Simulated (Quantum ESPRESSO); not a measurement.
# Monolayer H-WTe2: surface electronic structure, part 5 of 10

Aim: the bands that angle-resolved photoemission would see on monolayer H-WTe2, and the vacuum level. Spin–orbit coupling is left out of the bands unless a step names it.

Quantum ESPRESSO 7.5; DFT, PBEsol, plane waves, ultrasoft GBRV pseudopotentials, scalar-relativistic.

So far. Step 2 (The crystal that the slab is cut from): At this level the gap is 0.94 eV on the k-mesh of the self-consistent run, which can miss the band edges.

### 6. Projected DOS and spectra (continued)

Maxima picked by a test of local sharpness, so broad peaks and shoulders can be missing; peaks within 0.45 eV of a curve's cut are left out. Valence peaks, by row, the first 40 of 45 rows:

```
photon energy (eV)  binding energy (eV)  height (% of the maximum within 13 eV)  main shell  its share (%)
              21.2                5.004                                   56.59        W 5d          50.13
              21.2                3.754                                   68.44        W 5d          57.92
              21.2                3.104                                    65.6        W 5d          60.58
              21.2                2.554                                   80.62        W 5d          64.67
              21.2                1.954                                   91.42        W 5d          60.37
              21.2                1.404                                   99.98        W 5d          70.52
              21.2               0.8044                                     100        W 5d          82.91
              21.2               0.4044                                   98.74        W 5d          74.61
              40.8                 10.8                                    16.9        W 5d          72.29
              40.8                4.954                                   43.49        W 5d          73.72
              40.8                3.754                                   56.58        W 5d          78.68
              40.8                3.054                                   55.28        W 5d          81.47
              40.8                2.554                                   70.13        W 5d          83.47
              40.8                1.954                                   76.82        W 5d          80.66
              40.8                1.404                                   91.17        W 5d          86.83
              40.8               0.8044                                     100        W 5d          93.09
              40.8               0.4544                                   93.12        W 5d          89.56
              1487                10.85                                   54.37       Te 5s          78.55
              1487                5.004                                   61.48       Te 5p          51.74
              1487                3.754                                   74.91        W 5d          47.48
              1487                3.104                                   67.76        W 5d          52.61
              1487                2.554                                   81.74        W 5d          57.21
              1487                1.904                                   95.61        W 5d          51.24
              1487                1.454                                     100        W 5d          61.55
              1487               0.8044                                    94.9        W 5d          78.37
              1487               0.4044                                   95.79        W 5d          68.98
              2984                10.85                                   63.61       Te 5s          81.62
              2984                5.004                                   63.24       Te 5p          53.21
              2984                3.754                                   76.82       Te 5p          44.57
              2984                3.104                                   68.54        W 5d           49.6
              2984                2.554                                   82.16        W 5d          54.28
              2984                1.904                                   96.88        W 5d          48.22
              2984                1.454                                     100        W 5d           58.7
              2984               0.8044                                   92.87        W 5d          76.37
              2984               0.4044                                   94.84        W 5d          66.45
              8048                 10.9                                     100       Te 5s          89.59
              8048                5.454                                   42.56       Te 5p          55.57
              8048                5.004                                   63.46       Te 5p          57.39
              8048                3.804                                   76.93       Te 5p          48.28
              8048                3.254                                   65.14       Te 5p          51.71
```

Shapes are the site's partial DOS without matrix elements, which overweights lines from ligand s bands. Table of intensity, W L-beta5 by emission energy less the core level's binding energy, zero at the valence-band maximum; read off at these points:

emission energy less the core level's binding energy (eV), intensity, W L-beta5 (% of the unpolarised maximum) and a bar:
```
   -15.00        7.2 
   -14.50        8.1 
   -14.00        9.1 #
   -13.50       10.3 #
   -13.00       11.6 #
   -12.50       13.1 ##
   -12.00       14.7 ##
   -11.50       16.2 ###
   -11.00       17.6 ###
   -10.50       18.7 ####
   -10.00       19.7 ####
    -9.50       20.9 ####
    -9.00       22.4 #####
    -8.50       24.4 ######
    -8.00       27.3 ######
    -7.50       31.0 ########
    -7.00       35.8 #########
    -6.50       41.6 ###########
    -6.00       48.3 #############
    -5.50       55.8 ################
    -5.00       63.7 ##################
    -4.50       71.6 #####################
    -4.00       79.4 #######################
    -3.50       86.7 ##########################
    -3.00       92.9 ############################
    -2.50       97.5 #############################
    -2.00       99.8 ##############################
    -1.88      100.0 ##############################
    -1.50       99.2 ##############################
    -1.00       95.0 ############################
    -0.50       87.5 ##########################
     0.00       77.5 #######################
     0.50       66.4 ###################
     1.00       55.8 ################
```

Sums over each group's atoms; left-over states aren't shared out by site. Site centres, by row:

```
  group  element  shell  occupied states  centre of occupied part (eV)  centre up to the window's top (eV)
layer 1       Te     5s            1.563                        -10.11                              -9.015
layer 1       Te     5p            3.793                        -3.148                              -1.276
layer 2        W     6s           0.5823                        -7.115                             -0.5215
layer 2        W     6p             1.45                        -7.549                               -5.19
layer 2        W     5d            5.137                        -2.759                             -0.2888
layer 3       Te     5s            1.563                        -10.11                              -9.015
layer 3       Te     5p            3.793                        -3.148                              -1.276
```

Window up to 5.7 eV. Shell moments, by row:

```
element  shell  occupied states an atom  centre of occupied part (eV)  rms width of occupied part (eV)  centre up to the window's top (eV)  rms width up to the window's top (eV)
     Te     5s                    1.563                        -10.11                            3.012                              -9.015                                  4.703
     Te     5p                    3.793                        -3.148                            1.931                              -1.276                                  3.326
      W     6s                   0.5823                        -7.115                            4.072                             -0.5215                                  6.176
      W     6p                     1.45                        -7.549                            4.461                               -5.19                                  6.257
      W     5d                    5.137                        -2.759                            2.515                             -0.2888                                  3.301
```

Shapes are the site's partial DOS without matrix elements, which overweights lines from ligand s bands. Emission peaks, by row:

```
     line  energy (eV)  height (%)
W L-beta5       -1.854         100
```

Broadened DOS, unweighted empty DOS against E, zero at the valence-band maximum; read off at these points:

E (eV), broadened DOS, unweighted empty DOS (states/eV/cell) and a bar:
```
    -0.93       0.00 
    -0.73       0.00 
    -0.53       0.00 
    -0.33       0.00 
    -0.13       0.00 
    -0.03       0.00 
     0.17       0.00 
     0.37       0.00 
     0.57       0.00 
     0.77       0.05 
     0.97       0.29 ##
     1.17       0.91 ######
     1.37       1.78 ############
     1.57       2.42 ################
     1.77       2.83 ###################
     1.97       3.60 ########################
     2.27       4.50 ##############################
     2.47       3.75 #########################
     2.67       2.59 #################
     2.87       1.90 #############
     3.07       1.62 ###########
     3.27       1.67 ###########
     3.47       2.09 ##############
     3.67       2.78 ###################
     3.87       3.34 ######################
     3.97       3.35 ######################
     4.07       3.14 #####################
     4.37       2.15 ##############
     4.57       1.93 #############
     4.77       1.80 ############
     4.97       1.68 ###########
     5.17       1.76 ############
```

Recipe: projected DOS times atomic cross section and asymmetry factor (unpolarised light, 90° from the beam), occupied states only, a Lorentzian width of 0.1 eV growing by 0.03 eV per eV of binding energy, and a resolution of 0.1 eV. Each atom is damped by exp[−depth/(λ cos θ)], θ = 60° from the normal, λ from the universal curve. Curves are cut 10 eV under the photon energy, above any shell that the free atom's threshold puts out of reach, or at the lower edge of the window: 11.2 eV at 21.2 eV, 15.2 eV at 40.8 eV, 15.2 eV at 1486.7 eV, 15.2 eV at 2984.3 eV and 15.2 eV at 8047.8 eV. Matrix elements of the solid and inelastic losses aren't modelled, nor non-dipole terms, which matter above 3 keV.

Share of each shell in the spectrum's area (%), by photon energy:

```
shell  21.2 eV  40.8 eV  1486.7 eV  2984.3 eV  8047.8 eV
Te 5s      0.2      2.4       18.8       21.8       34.7
Te 5p     34.9     15.6       32.4       32.8       32.6
 W 6s      0.0      0.1        1.0        1.3        2.4
 W 6p      0.7      0.7        0.9        1.2        1.7
 W 5d     64.2     81.3       47.0       42.9       28.6
```

Cross sections used, in Mb an electron:

```
shell  21.2 eV  40.8 eV  1486.7 eV  2984.3 eV  8047.8 eV
Te 5s    0.034    0.053     8.4e-4     2.4e-4     3.3e-5
Te 5p      1.4     0.15     6.2e-4     1.5e-4     1.4e-5
 W 6s    0.033    0.013     2.4e-4     7.7e-5     1.2e-5
 W 6p     0.24    0.043     9.4e-5     2.9e-5     3.8e-6
 W 5d      5.5      1.7     0.0015     3.2e-4     1.9e-5
```

Measured cost of this study's runs, whether or not they are used above (PBEsol, Te2W, 3 atoms, k-mesh 12×12×1, cutoff 544.2 eV), all on 4 MPI ranks of Arm Neoverse V2, shared host:

| program | run | wall time |
| --- | --- | --- |
| Quantum ESPRESSO's pw.x | SCF | 21 s |
| Quantum ESPRESSO's projwfc.x | projections | 1.1 s |

Each time is that of one step. Some steps read the files of earlier runs, which need not all be listed here.

[end of part 5 of 10]

[Logs are printed without paths, hosts, clocks, repeated set-up lines and the standing remarks that a program may print on its own settings, such as how far it seeks lower states.]

[Hosts, paths, dates, database ids (printed as entryN), source tags and the programs' standing remarks are cut or masked in the printed files.]

[Maps of the electrostatic potential energy from the unnamed code leave out the sawtooth potential of an applied field or a dipole correction, so their vacuum need not be flat; work functions include it.]
